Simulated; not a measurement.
**What do other settings change for amorphous carbon (141 atoms)?**

Density of this cell: 3.05 g/cm³. The cell holds 141 atoms: 141 C. Its edges and angles: a = 9.729 Å, b = 9.729 Å, c = 9.729 Å, α = 90.0°, β = 90.0°, γ = 90.0°. 141 atoms (141 C) placed at random at 3.05 g/cm³, melted at 5500 K for 10 ps at fixed volume with the Tersoff potential (Tersoff, Phys. Rev. B 39, 5566 (1989)). Quenched from 5500 K to 100 K at 100 K/ps and fixed volume, held 5 ps, then minimised at fixed cell.

Geometry: as built.

Reference run: Kohn-Sham DFT, PBE, PAW (set soft_2), plane waves, cutoff 420 eV, k-mesh 2×2×2, fermi-dirac smearing of 0.05 eV.

| Property | Result |
| --- | --- |
| r.m.s. force component | 1.292 eV/Å |
| pressure | 4.552 GPa |
| spacing of highest filled and lowest empty level | 0.0192 eV |
| SCF cycles | 10 |
| time | 3.1 min on 4 threads of Arm Neoverse V2, shared host |

Variants, in no order:
A. cutoff 600 eV
B. Γ point alone
C. functional BLYP

**Question.** Rank the variants by how far their forces lie from the reference's, least first.

A, C, B.

| variant | Δ force, r.m.s. (meV/Å) | share of r.m.s. force (%) |
| --- | --- | --- |
| A. cutoff 600 eV | 0.982 | 0.076 |
| C. functional BLYP | 96.2 | 7.45 |
| B. Γ point alone | 145 | 11.2 |

[Hosts, paths, dates, database ids (printed as entryN), source tags and the programs' standing remarks are cut or masked in the printed files.]
